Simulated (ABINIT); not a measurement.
# MgO (Fm-3m): Bethe-Salpeter spectra with ABINIT, part 3 of 3

Aim: follow the lowest exciton of MgO (Fm-3m) as the mesh is refined.

ABINIT 10.8.3.22 (patched build); PBE and many-body steps on it, plane waves. Known limits of the many-body steps: not at the basis limit; coarse k mesh; bindings not settled in the k mesh.

So far. Step 12 (Empty states on the mesh, 8×8×8 mesh, 22 bands): On this mesh the gap is 4.981 eV.

## 13. Denser, shifted k mesh (8×8×8)

This step: Bethe-Salpeter equation on PBE with a scissors shift, plane waves, norm-conserving pseudopotentials.

Contents of run.abi:

```
acell 3*1.0 Angstrom
rprim 
  -0.000000000000 2.097001392700 2.097001392700
  2.097001392700 0.000000000000 2.097001392700
  2.097001392700 2.097001392700 0.000000000000
ntypat 2
znucl 12 8
natom 2
typat 1 2
xred 
  0.000000000000 0.000000000000 0.000000000000
  0.500000000000 0.500000000000 0.500000000000
pp_dirpath "pseudos"
pseudos "Mg.upf, O.upf"
ecut 38
ngkpt 8 8 8
nshiftk 1
shiftk 0.11 0.21 0.31
kptopt 3
chksymbreak 0
istwfk *1
occopt 1
irdwfk 1
optdriver 99
bs_calctype 1
mbpt_sciss 2.147 eV
bs_loband 6
nband 10
bs_exchange_term 1
bs_coulomb_term 21
bs_coupling 0
bs_algorithm 2
bs_freq_mesh 0 13 0.1 eV
zcut 0.15 eV
ecuteps 3
ecutwfn 19
inclvkb 2
mdf_epsinf 3.17
irdden 1
bs_haydock_niter 300
bs_haydock_tol -0.02 0
indata_prefix "in"
outdata_prefix "out"
tmpdata_prefix "tmp"
```

Launch:

```bash
$ abinit run.abi > log
```

Numbers of over 12 decimals in the logs are rounded to 6 here.

Output:

```text
.Version 10.8.3.22 of ABINIT. v10.8.2 released Aug 2026.

 Symmetries : space group Fm -3 m (#225); Bravais cF (face-center cubic)
[... echo of the input left out ...]
== DATASET  1 ==================================================================
-   mpi_nproc: 1, omp_nthreads: -1 (-1 if OMP is not activated)

--- !DatasetInfo
iteration_state: {dtset: 1, }
dimensions: {natom: 2, nkpt: 512, mband: 10, nsppol: 1, nspinor: 1, nspden: 1, mpw: 531, }
cutoff_energies: {ecut:  19.0, pawecutdg:  -1.0, }
[...]
0.1000   2.5687   0.0006   2.2838   0.0003   2.6356   0.0006
   0.2000   2.5693   0.0011   2.2841   0.0006   2.6363   0.0012
[...]
0.8000   2.5805   0.0046   2.2897   0.0023   2.6487   0.0050
   0.9000   2.5837   0.0051   2.2913   0.0026   2.6523   0.0057

== END DATASET(S) ==============================================================
================================================================================

 -outvars: echo values of variables after computation  --------
           etotal      0.0000000000E+00
            nband          10
             nkpt         512
          spgroup         225
 [... the other variables as echoed above ...]

 Calculation completed.
```

Numbers from this step:

- direct gap of the transition levels: 7.128 eV
- transitions in the window: 3072
- Coulomb term of one mesh cell: 0.6094 eV

The ε₂ has structure finer than the step of the table below, so its rows give means over 0.25 eV, whole bins alone (the curve runs from 0 to 13 eV). Peaks (eV: height): BSE 6.500: 3.31, 7.000: 4.61, 8.600: 3.77, 9.700: 4.65, 11.900: 6.27; no electron-hole interaction 11.600: 3.68; Kohn-Sham, no shift 9.500: 3.65, 11.000: 5.27.

Mean over the three Cartesian directions of q; broadening 0.15 eV; transition window only. Limits: finite bands, cutoff and mesh; exciton not shown settled in the k mesh. ε₂ against photon energy; means over each step:

```csv
photon energy (eV),BSE,no electron-hole interaction,"Kohn-Sham, no shift"
0.25,0.00155,7.0e-4,0.00140
0.50,0.00310,0.00140,0.00281
0.75,0.00470,0.00215,0.00428
1.00,0.00636,0.0029,0.00578
1.25,0.00807,0.00365,0.00734
1.50,0.00993,0.00440,0.00901
1.75,0.0119,0.00524,0.0108
2.00,0.0140,0.00607,0.0128
2.25,0.0163,0.00698,0.0150
2.50,0.0189,0.00790,0.0175
2.75,0.0219,0.00895,0.0204
3.00,0.0252,0.0101,0.0237
3.25,0.0290,0.0113,0.0278
3.50,0.0335,0.0126,0.0330
3.75,0.0389,0.0140,0.0398
4.00,0.0455,0.0157,0.0495
4.25,0.0537,0.0175,0.0653
4.50,0.0643,0.0196,0.0987
4.75,0.0783,0.0220,0.214
5.00,0.0980,0.0249,0.444
5.25,0.127,0.0284,0.344
5.50,0.176,0.0327,0.556
5.75,0.269,0.0382,0.876
6.00,0.512,0.0459,1.08
6.25,1.51,0.0574,1.14
6.50,2.84,0.0779,0.937
6.75,2.20,0.129,0.947
7.00,3.93,0.325,1.06
7.25,3.36,0.424,1.46
7.50,2.73,0.375,1.72
7.75,2.11,0.708,1.82
8.00,2.37,0.976,1.70
8.25,3.27,1.13,1.83
8.50,3.57,1.07,2.58
8.75,3.51,0.901,3.02
9.00,3.10,0.996,3.15
9.25,2.97,1.17,3.50
9.50,3.73,1.63,3.51
9.75,4.19,1.77,2.96
10.00,2.71,1.80,2.66
10.25,1.97,1.66,2.83
10.50,2.07,2.12,3.43
10.75,2.01,2.85,4.20
11.00,1.83,3.03,5.01
11.25,2.13,3.33,4.29
11.50,3.04,3.55,3.91
11.75,5.14,3.30,4.29
12.00,4.98,2.79,4.15
12.25,2.83,2.67,3.45
12.50,2.20,3.03,3.00
12.75,2.00,3.76,2.79
```

## 14. Negative scissors

run.abi, as its differences from that of step 13:

```diff
@@ -15,6 +15,6 @@
 ecut 38
-ngkpt 8 8 8
+ngkpt 4 4 4
 nshiftk 1
-shiftk 0.11 0.21 0.31
-kptopt 3
+shiftk 0 0 0
+kptopt 1
 chksymbreak 0
@@ -25,3 +25,3 @@
 bs_calctype 1
-mbpt_sciss 2.147 eV
+mbpt_sciss -3.0 eV
 bs_loband 6
@@ -29,14 +29,11 @@
 bs_exchange_term 1
-bs_coulomb_term 21
+bs_coulomb_term 11
 bs_coupling 0
-bs_algorithm 2
-bs_freq_mesh 0 13 0.1 eV
+bs_algorithm 1
+bs_freq_mesh 0 5 0.05 eV
 zcut 0.15 eV
-ecuteps 3
+ecuteps 4
 ecutwfn 19
 inclvkb 2
-mdf_epsinf 3.17
-irdden 1
-bs_haydock_niter 300
-bs_haydock_tol -0.02 0
+irdscr 1
 indata_prefix "in"
```

Launch:

```bash
$ abinit run.abi > log
```

Output:

```text
.Version 10.8.3.22 of ABINIT. v10.8.2 released Aug 2026.

 Symmetries : space group Fm -3 m (#225); Bravais cF (face-center cubic)
[... echo of the input left out ...]
== DATASET  1 ==================================================================
-   mpi_nproc: 1, omp_nthreads: -1 (-1 if OMP is not activated)

--- !DatasetInfo
iteration_state: {dtset: 1, }
dimensions: {natom: 2, nkpt: 8, mband: 10, nsppol: 1, nspinor: 1, nspden: 1, mpw: 531, }
cutoff_energies: {ecut:  19.0, pawecutdg:  -1.0, }
electrons: {nelect:   1.60000000E+01, charge:   0.00000000E+00, occopt:   1.00000000E+00, tsmear:   1.00000000E-02, }

 Exciton: Calculation of dielectric properties by solving the Bethe-Salpeter equation
 in frequency domain and reciprocal space on a transitions basis set.
 Based on a program developed by L. Reining, V. Olevano, F. Sottile,
 S. Albrecht, and G. Onida. Incorporated in ABINIT by M. Giantomassi.

.Using double precision arithmetic ; gwpc =  8

[... cell and pseudopotentials left out ...]
--------------------------------------------------------------------------------

 ==== K-mesh for the wavefunctions ====
 Number of points in the irreducible wedge :     8
[... list of points left out ...]
 Together with 48 symmetry operations and time-reversal symmetry
 yields    64 points in the full Brillouin Zone.

 ==== Q-mesh for the screening function ====
 Number of points in the irreducible wedge :     8
[... list of points left out ...]
 Together with 48 symmetry operations and time-reversal symmetry
 yields    64 points in the full Brillouin Zone.

 vcoul_init : cutoff-mode = AUXILIARY_FUNCTION
 q-points for optical limit:   1
     1)      0.000010    0.000020    0.000030
 setmesh: FFT mesh size selected  =    15x   15x   15
[...]
q = (  0.630693  0.630693  0.000000) [r.l.u.]
 Number of electrons calculated from density =   15.9471; Expected =   16.0000
 average of density, n =  0.128132
 r_s =    1.2305
 omega_plasma =   34.5291 [eV]

. Writing resonant excitonic Hamiltonian on file out_BSR; file size=   0.00 [Gb].
 Direct diagonalization of the resonant excitonic Hamiltonian, Matrix size= 384
. Using LAPACK sequential version.
 Excitonic eigenvalues in eV up to n=   32
   0.66791   0.66884   0.66926   3.02810   3.04347   3.04865   3.34403   3.34448
   3.34513   3.34733   3.35150   3.43123   3.43703   3.43759   3.45535   3.45547
   3.46208   3.46264   3.46359   4.43795   4.44452   4.44608   4.48030   4.48861
   4.48888   4.49087   4.49154   4.72620   4.72687   4.72747   4.73567   4.73678

 First excitonic eigenvalue=    0.67 [eV]
 Last  excitonic eigenvalue=   14.71 [eV]

 GW  direct gap       1.89  0.00 [eV]
 EXC direct gap       0.67  0.00 [eV]
 EXC binding energy   1.23  0.00 [eV]

 Excitonic eigenvalues up to the GW energy gap [eV]
  1 (  0.67  0.00)
  2 (  0.67  0.00)
  3 (  0.67  0.00)

 Macroscopic dielectric function:
 omega [eV] <KS_RPA_nlf>  <GW_RPA_nlf>  <BSE>
   0.0000   2.7536   0.0000   3.7958   0.0000   6.9220  -0.0000
   0.0500   2.7537   0.0004   3.7964   0.0033   6.9348   0.0950
   0.1000   2.7538   0.0008   3.7980   0.0066   6.9737   0.1954
[...]
0.4000   2.7577   0.0031   3.8314   0.0282   7.8631   1.4810
   0.4500   2.7588   0.0035   3.8413   0.0324   8.1049   2.0445

 Writing KS-RPA macroscopic dielectric function without local fields to file: out_RPA_NLF_MDF
 Writing GW-RPA macroscopic dielectric function without local fields to file: out_GW_NLF_MDF
 Writing EXC Macroscopic dielectric function to file: out_EXC_MDF

== END DATASET(S) ==============================================================
================================================================================

 -outvars: echo values of variables after computation  --------
           etotal      0.0000000000E+00
            nband          10
             nkpt           8
          spgroup         225
 [... the other variables as echoed above ...]

 Calculation completed.
```

The run ended normally, though the input holds a fault or crude settings.

The fault put into this input: negative scissors.

## 15. The runs together

```csv
run,mesh,transitions,broadening (eV),direct gap (eV),lowest state (eV),binding (eV),mesh cell's term (eV),tallest peak (eV),height
excitons,4×4×4,384,0.15,7.042,5.815,1.227,1.219,8.20,15.1
triplet (no exchange term),4×4×4,384,0.15,7.042,5.759,1.283,1.219,-,-
beyond Tamm-Dancoff,4×4×4,384,0.15,7.042,5.810,1.232,1.219,8.20,15.0
RPA with local fields (no direct term),4×4×4,384,0.15,7.042,-,-,-,-,-
model screening,4×4×4,384,0.15,7.042,-,-,1.219,8.20,14.9
"denser, shifted k mesh (6×6×6)",6×6×6,1296,0.15,7.193,-,-,0.813,11.90,5.42
"denser, shifted k mesh (8×8×8)",8×8×8,3072,0.15,7.128,-,-,0.609,11.90,6.27
```

## 16. Outcome

* excitons: lowest state 5.815 eV (not settled in the k mesh)
* triplet (no exchange term): lowest state 5.759 eV (not settled in the k mesh)
* beyond Tamm-Dancoff: lowest state 5.810 eV (not settled in the k mesh)
* RPA with local fields (no direct term): -
* model screening: tallest peak 8.2 eV
* denser, shifted k mesh (6×6×6): tallest peak 11.9 eV
* denser, shifted k mesh (8×8×8): tallest peak 11.9 eV

In words: On the 4×4×4 mesh the lowest exciton lies at 5.815 eV, 1.227 eV below the direct gap; one cell of the mesh carries a screened Coulomb term of 1.22 eV, so this binding is not shown settled. Triplet (no exchange term), against «excitons (4×4×4)»: the lowest state moves by −0.056 eV (keys changed: bs_exchange_term and bs_freq_mesh). Triplets are dark. Beyond Tamm-Dancoff, against «excitons (4×4×4)»: the lowest state stays within 0.01 eV (keys changed: bs_coupling and bs_freq_mesh). RPA with local fields (no direct term), against «excitons (4×4×4)»: the curve's highest value lies at the end of the range, so no peak is compared. Model screening, against «excitons (4×4×4)»: the tallest peak stays (keys changed: bs_coulomb_term, bs_algorithm, irdscr, mdf_epsinf, irdden, bs_haydock_niter and bs_haydock_tol). Denser, shifted k mesh (6×6×6), against «model screening (4×4×4)»: the tallest peak goes from 8.20 eV to 11.90 eV (keys changed: ngkpt, shiftk, kptopt and ecuteps). Denser, shifted k mesh (8×8×8), against «denser, shifted k mesh (6×6×6)»: the tallest peak stays (keys changed: ngkpt). For «beyond Tamm-Dancoff» the program prints the energy to 0.01 eV alone, so further digits and smaller shifts mean nothing. A rigid shift treats all transitions alike. In the G0W0 table the openings from the upper filled bands to the empty bands at the same k run from +2.15 to +2.49 eV (median +2.49), where the shift is +2.15 eV, so peaks stand off by such differences. Lines within a few meV of each other can be one level split by numerical noise, or distinct levels. Screening is static and electronic alone, and only transitions inside the band window count. The 4×4×4 mesh is coarse for this cell, which bears on the long-range parts of exchange and screening.

[Paths, hosts, dates, memory and timing lines, banners, echoed tables and standing remarks are left out of the program output.]

[Logs are printed without paths, hosts, clocks, repeated set-up lines and the standing remarks that a program may print on its own settings, such as how far it seeks lower states.]

[Runs of the session that timed out or met a known fault of the program may be left out.]

[Hosts, paths, dates, database ids (printed as entryN), source tags and the programs' standing remarks are cut or masked in the printed files.]

[G0W0 gaps are taken among the corrected bands and points alone; a level outside them can change the order at an edge.]

[Where the unnamed code stands beside ABINIT at settings called matched, ABINIT's density can come from a denser mesh and the files from another edition; pairs whose starting gaps differed by over 0.03 eV were left out, so agreement reads better than it is.]
